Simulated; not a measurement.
## Magnetic state of Fe3N from several starts

Aim: find out whether Fe3N carries moments, and which collinear order costs least.

Program: an electronic-structure code. Level of theory: PBEsol; plane-wave spin-polarised DFT, collinear, default PAW files, self-consistent single point. Results are calculated unless marked as measured.

Most raw output is cut from this account.

## 1. Starting point

The structure is hexagonal, space group P6_322 (No. 182). The conventional cell has a = 4.716 Å, b = 4.716 Å, c = 4.394 Å, α = 90.00°, β = 90.00°, γ = 120.00°. Nearest to Fe lie 2 N at 1.92 Å. Nearest to N lie 6 Fe at 1.92 Å. Farther neighbours and most contacts between anions are not listed.

Coordinates:

```
Fe N
1.0
     4.71600    0.00000    0.00000
    -2.35800    4.08418    0.00000
     0.00000    0.00000    4.39400
Fe N
6 2
Direct
  0.00000 0.66655 0.00000
  0.33345 0.33345 0.00000
  0.66655 0.00000 0.00000
  0.33345 0.00000 0.50000
  0.66655 0.66655 0.50000
  0.00000 0.33345 0.50000
  0.33333 0.66667 0.25000
  0.66667 0.33333 0.75000
```

## 2. Start 1: ferro ++++++

The density is converged from the given moments; the state reached depends on that start.

All moments start parallel, the simplest order.

input.yaml

```yaml
crystal:
  lattice:
    - [4.716, 0.0, 0.0]
    - [-2.358, 4.0841758042, 0.0]
    - [0.0, 0.0, 4.394]
  atoms:
    - { symbol: Fe, position: [0.0, 0.66655, 0.0], spin: 2.8 }
    - { symbol: Fe, position: [0.33345, 0.33345, 0.0], spin: 2.8 }
    - { symbol: Fe, position: [0.66655, 0.0, 0.0], spin: 2.8 }
    - { symbol: Fe, position: [0.33345, 0.0, 0.5], spin: 2.8 }
    - { symbol: Fe, position: [0.66655, 0.66655, 0.5], spin: 2.8 }
    - { symbol: Fe, position: [0.0, 0.33345, 0.5], spin: 2.8 }
    - { symbol: "N", position: [0.3333333333, 0.6666666667, 0.25] }
    - { symbol: "N", position: [0.6666666667, 0.3333333333, 0.75] }
magnetization:
  spin_polarized: true
kpoints:
  mp_grid: { grid: [10, 10, 8] }
hamiltonian:
  xc: pbesol
scf:
  occupations: { method: fermi_dirac, width: 0.05 }
  lower_state_search: "off"
checkpoint:
  write: ground.run
  compress: false
  write_wavefunctions: false
  write_every: 100000
```

Launch:

```bash
> dft run input.yaml --threads 4 --pin off --max-ram 8192MiB --backend cpu --events-out ev --progress --plain --runs-dir out
```

Wall time 30 s (4 threads of Arm Neoverse V2, shared host); peak memory 0.81 GiB.

Site moment by atom:

| atom | site moment (μB) |
| --- | --- |
| Fe1 | 1.99 |
| Fe2 | 1.99 |
| Fe3 | 1.99 |
| Fe4 | 1.99 |
| Fe5 | 1.99 |
| Fe6 | 1.99 |
| N7 | -0.06 |
| N8 | -0.06 |

The run ends ferromagnetic, with moments up to 1.99 μB.

## 3. Run 2 (antiferro +++−−−)

Opposed moments come next; the k mesh has the same density, so that energies compare.

input.yaml, the sections that differ from step 2:

```yaml
crystal:
  lattice:
    - [4.716, 0.0, 0.0]
    - [-2.358, 4.0841758042, 0.0]
    - [0.0, 0.0, 4.394]
  atoms:
    - { symbol: Fe, position: [0.0, 0.66655, 0.0], spin: 2.8 }
    - { symbol: Fe, position: [0.33345, 0.33345, 0.0], spin: 2.8 }
    - { symbol: Fe, position: [0.66655, 0.0, 0.0], spin: 2.8 }
    - { symbol: Fe, position: [0.33345, 0.0, 0.5], spin: -2.8 }
    - { symbol: Fe, position: [0.66655, 0.66655, 0.5], spin: -2.8 }
    - { symbol: Fe, position: [0.0, 0.33345, 0.5], spin: -2.8 }
    - { symbol: "N", position: [0.3333333333, 0.6666666667, 0.25] }
    - { symbol: "N", position: [0.6666666667, 0.3333333333, 0.75] }
# magnetization, kpoints, hamiltonian, scf, checkpoint: as in step 2
```

Run time: 47 s. Hardware: 4 threads; peak memory 1 GiB; 3.1 min of CPU time.

Site moment by atom:

| atom | site moment (μB) |
| --- | --- |
| Fe1 | 1.80 |
| Fe2 | 1.80 |
| Fe3 | 1.80 |
| Fe4 | -1.80 |
| Fe5 | -1.80 |
| Fe6 | -1.80 |
| N7 | 0.00 |
| N8 | 0.00 |

The run ends antiferromagnetic, with moments up to 1.80 μB, 125 meV an atom above the first run in free energy.

## 4. Start 3: antiferro q=(0,1/2,0) +−+−+−+−−+−+

Wavevectors q are in fractions of the reciprocal vectors of the first cell as typed.

This order needs a doubled cell of 16 atoms.

input.yaml

```yaml
crystal:
  lattice:
    - [4.716, 0.0, 0.0]
    - [-4.716, 8.1683516084, 0.0]
    - [0.0, 0.0, 4.394]
  atoms:
    - { symbol: Fe, position: [0.0, 0.333275, 0.0], spin: 2.8 }
    - { symbol: Fe, position: [0.0, 0.833275, 0.0], spin: -2.8 }
    - { symbol: Fe, position: [0.33345, 0.166725, 0.0], spin: 2.8 }
    - { symbol: Fe, position: [0.33345, 0.666725, 0.0], spin: -2.8 }
    - { symbol: Fe, position: [0.66655, 0.0, 0.0], spin: 2.8 }
    - { symbol: Fe, position: [0.66655, 0.5, 0.0], spin: -2.8 }
    - { symbol: Fe, position: [0.33345, 0.0, 0.5], spin: 2.8 }
    - { symbol: Fe, position: [0.33345, 0.5, 0.5], spin: -2.8 }
    - { symbol: Fe, position: [0.66655, 0.333275, 0.5], spin: -2.8 }
    - { symbol: Fe, position: [0.66655, 0.833275, 0.5], spin: 2.8 }
    - { symbol: Fe, position: [0.0, 0.166725, 0.5], spin: -2.8 }
    - { symbol: Fe, position: [0.0, 0.666725, 0.5], spin: 2.8 }
    - { symbol: "N", position: [0.3333333333, 0.3333333334, 0.25] }
    - { symbol: "N", position: [0.3333333333, 0.8333333333, 0.25] }
    - { symbol: "N", position: [0.6666666667, 0.1666666666, 0.75] }
    - { symbol: "N", position: [0.6666666667, 0.6666666666, 0.75] }
magnetization:
  spin_polarized: true
kpoints:
  mp_grid: { grid: [10, 5, 8] }
hamiltonian:
  xc: pbesol
scf:
  occupations: { method: fermi_dirac, width: 0.05 }
  lower_state_search: "off"
checkpoint:
  write: ground.run
  compress: false
  write_wavefunctions: false
  write_every: 100000
```

Run time: 5 min. Hardware: 4 threads; peak memory 4.2 GiB.

Residual by cycle:

cycle, log10 residual and a bar from the least value:
```
        1        0.6 #############################
        3        0.7 ##############################
        4       -0.4 ######################
        6       -0.9 ###################
        7       -1.9 ############
        9       -2.4 ########
       10       -3.6 
       12       -0.6 #####################
       13       -3.3 ##
       15       -2.1 ##########
       16       -2.8 #####
       18       -2.7 ######
```

The run was cut off at its time limit.

After 18 cycles the residual stands at 0.0021.

The program's message: “Error: SIGTERM received: cancelled by the caller after 18 completed SCF iterations”

## 5. Start 4: antiferro ++−+−−

input.yaml, the sections that differ from step 4:

```yaml
crystal:
  lattice:
    - [4.716, 0.0, 0.0]
    - [-2.358, 4.0841758042, 0.0]
    - [0.0, 0.0, 4.394]
  atoms:
    - { symbol: Fe, position: [0.0, 0.66655, 0.0], spin: 2.8 }
    - { symbol: Fe, position: [0.33345, 0.33345, 0.0], spin: 2.8 }
    - { symbol: Fe, position: [0.66655, 0.0, 0.0], spin: -2.8 }
    - { symbol: Fe, position: [0.33345, 0.0, 0.5], spin: 2.8 }
    - { symbol: Fe, position: [0.66655, 0.66655, 0.5], spin: -2.8 }
    - { symbol: Fe, position: [0.0, 0.33345, 0.5], spin: -2.8 }
    - { symbol: "N", position: [0.3333333333, 0.6666666667, 0.25] }
    - { symbol: "N", position: [0.6666666667, 0.3333333333, 0.75] }
kpoints:
  mp_grid: { grid: [10, 10, 8] }
# magnetization, hamiltonian, scf, checkpoint: as in step 4
```

It took 2.7 min on 4 threads; peak memory 2 GiB; 11 min of CPU time.

The run ends antiferromagnetic, with moments up to 1.94 μB, 106 meV an atom above the first run in free energy.

## 6. Run 5 (antiferro q=(0,0,1/2) +−+−+−+−+−−+)

This order needs a doubled cell of 16 atoms.

input.yaml

```yaml
crystal:
  lattice:
    - [4.716, 0.0, 0.0]
    - [-2.358, 4.0841758042, 0.0]
    - [0.0, 0.0, 8.788]
  atoms:
    - { symbol: Fe, position: [0.0, 0.66655, 0.0], spin: 2.8 }
    - { symbol: Fe, position: [0.0, 0.66655, 0.5], spin: -2.8 }
    - { symbol: Fe, position: [0.33345, 0.33345, 0.0], spin: 2.8 }
    - { symbol: Fe, position: [0.33345, 0.33345, 0.5], spin: -2.8 }
    - { symbol: Fe, position: [0.66655, 0.0, 0.0], spin: 2.8 }
    - { symbol: Fe, position: [0.66655, 0.0, 0.5], spin: -2.8 }
    - { symbol: Fe, position: [0.33345, 0.0, 0.25], spin: 2.8 }
    - { symbol: Fe, position: [0.33345, 0.0, 0.75], spin: -2.8 }
    - { symbol: Fe, position: [0.66655, 0.66655, 0.25], spin: 2.8 }
    - { symbol: Fe, position: [0.66655, 0.66655, 0.75], spin: -2.8 }
    - { symbol: Fe, position: [0.0, 0.33345, 0.25], spin: -2.8 }
    - { symbol: Fe, position: [0.0, 0.33345, 0.75], spin: 2.8 }
    - { symbol: "N", position: [0.3333333333, 0.6666666667, 0.125] }
    - { symbol: "N", position: [0.3333333333, 0.6666666667, 0.625] }
    - { symbol: "N", position: [0.6666666667, 0.3333333333, 0.375] }
    - { symbol: "N", position: [0.6666666667, 0.3333333333, 0.875] }
magnetization:
  spin_polarized: true
kpoints:
  mp_grid: { grid: [10, 10, 4] }
hamiltonian:
  xc: pbesol
scf:
  occupations: { method: fermi_dirac, width: 0.05 }
  lower_state_search: "off"
checkpoint:
  write: ground.run
  compress: false
  write_wavefunctions: false
  write_every: 100000
```

Run time: 5 min. Hardware: 4 threads; peak memory 5 GiB.

Residual by cycle:

cycle, log10 residual and a bar from the least value:
```
        1        0.7 ##############################
        4       -0.4 ##########################
        6       -0.9 #######################
        9       -1.9 ###################
       11        0.0 ###########################
       14       -1.8 ####################
       16       -2.0 ##################
       19       -2.8 ###############
       21       -4.1 ##########
       24       -4.4 ########
       26       -5.4 ####
       29       -6.4
```

The run was cut off at its time limit.

After 29 cycles the residual stands at 4.0e-7.

The program's message: “Error: SIGTERM received: cancelled by the caller after 29 completed SCF iterations”

## 7. Order 6, typed as antiferro q=(1/2,1/2,1/2) +−+−+−+−−++−

The cell is doubled to 16 atoms to hold this order.

input.yaml

```yaml
crystal:
  lattice:
    - [9.432, 0.0, 0.0]
    - [2.358, 4.0841758042, 0.0]
    - [4.716, 0.0, 4.394]
  atoms:
    - { symbol: Fe, position: [0.666725, 0.66655, 0.0], spin: 2.8 }
    - { symbol: Fe, position: [0.166725, 0.66655, 0.0], spin: -2.8 }
    - { symbol: Fe, position: [0.0, 0.33345, 0.0], spin: 2.8 }
    - { symbol: Fe, position: [0.5, 0.33345, 0.0], spin: -2.8 }
    - { symbol: Fe, position: [0.333275, 0.0, 0.0], spin: 2.8 }
    - { symbol: Fe, position: [0.833275, 0.0, 0.0], spin: -2.8 }
    - { symbol: Fe, position: [0.916725, 0.0, 0.5], spin: 2.8 }
    - { symbol: Fe, position: [0.416725, 0.0, 0.5], spin: -2.8 }
    - { symbol: Fe, position: [0.75, 0.66655, 0.5], spin: -2.8 }
    - { symbol: Fe, position: [0.25, 0.66655, 0.5], spin: 2.8 }
    - { symbol: Fe, position: [0.583275, 0.33345, 0.5], spin: 2.8 }
    - { symbol: Fe, position: [0.083275, 0.33345, 0.5], spin: -2.8 }
    - { symbol: "N", position: [0.7083333333, 0.6666666667, 0.25] }
    - { symbol: "N", position: [0.2083333333, 0.6666666667, 0.25] }
    - { symbol: "N", position: [0.7916666667, 0.3333333333, 0.75] }
    - { symbol: "N", position: [0.2916666667, 0.3333333333, 0.75] }
magnetization:
  spin_polarized: true
kpoints:
  mp_grid: { grid: [9, 9, 9] }
hamiltonian:
  xc: pbesol
scf:
  occupations: { method: fermi_dirac, width: 0.05 }
  lower_state_search: "off"
checkpoint:
  write: ground.run
  compress: false
  write_wavefunctions: false
  write_every: 100000
```

It took 5 min on 4 threads; peak memory 5.1 GiB.

Residual by cycle:

cycle, log10 residual and a bar from the least value:
```
        1        0.6 ##############################
        3        0.3 #############################
        6       -1.4 ######################
        8       -2.7 #################
       10       -3.2 ###############
       12       -2.9 ################
       15       -2.3 ##################
       17       -2.6 #################
       19       -3.5 ##############
       21       -4.7 #########
       24       -5.9 ####
       26       -6.9
```

The run was cut off at its time limit.

After 26 cycles the residual stands at 1.2e-7.

## 8. Ranking

Lowest of the starts tried; no proof of the ground state. Ranking, by row:

| typed order | final state | order kept | energy over the lowest (meV an atom) | energy (meV a magnetic atom) | largest moment (μB) | net moment (μB a cell) | atoms |
| --- | --- | --- | --- | --- | --- | --- | --- |
| ferro ++++++ | ferromagnetic | yes | 0 | 0 | 1.989 | 12.56 | 8 |
| antiferro ++-+-- | antiferromagnetic | yes | 106 | 141.4 | 1.937 | 0 | 8 |
| antiferro +++--- | antiferromagnetic | yes | 125.3 | 167 | 1.802 | 0 | 8 |

## 9. Outcome

| Quantity | Value |
| --- | --- |
| lowest state found | ferromagnetic (typed ferro ++++++) |
| largest site moment in that state | 1.99 μB |
| net moment a cell in that state | 12.6 μB |
| next state | antiferromagnetic, 141 meV a magnetic atom higher |

**Reading.** Of the runs that finished, the ferromagnetic state from the start «ferro ++++++» lies lowest, with moments up to 1.99 μB, 141 meV a magnetic atom below the next, an antiferromagnetic state. Not in the ranking, since the run did not finish: «antiferro q=(0,1/2,0) +−+−+−+−−+−+», «antiferro q=(0,0,1/2) +−+−+−+−+−−+» and «antiferro q=(1/2,1/2,1/2) +−+−+−+−−++−».

To bear in mind: Only free energies at a smearing of 0.05 eV are compared; with states at the Fermi level the differences shift at zero width. Only 3 distinct end states were reached, which is no proof of the ground state: further patterns and wavevectors are not in the ranking. The cell is a database entry; whether it is the phase that this substance takes at low temperature was not checked, so the results belong to this structure alone. The program's own search for lower states was off in the run that this rests on.

[Logs and program files are shortened in this print: banners, set-up blocks, solver, clock and traceback lines can be left out without a mark of their own.]

[Logs are printed without paths, hosts, clocks, repeated set-up lines and the standing remarks that a program may print on its own settings, such as how far it seeks lower states.]

[Hosts, paths, dates, database ids (printed as entryN), source tags and the programs' standing remarks are cut or masked in the printed files.]

[Where a cell is said to come from a database of computed structures, the database is the Materials Project.]
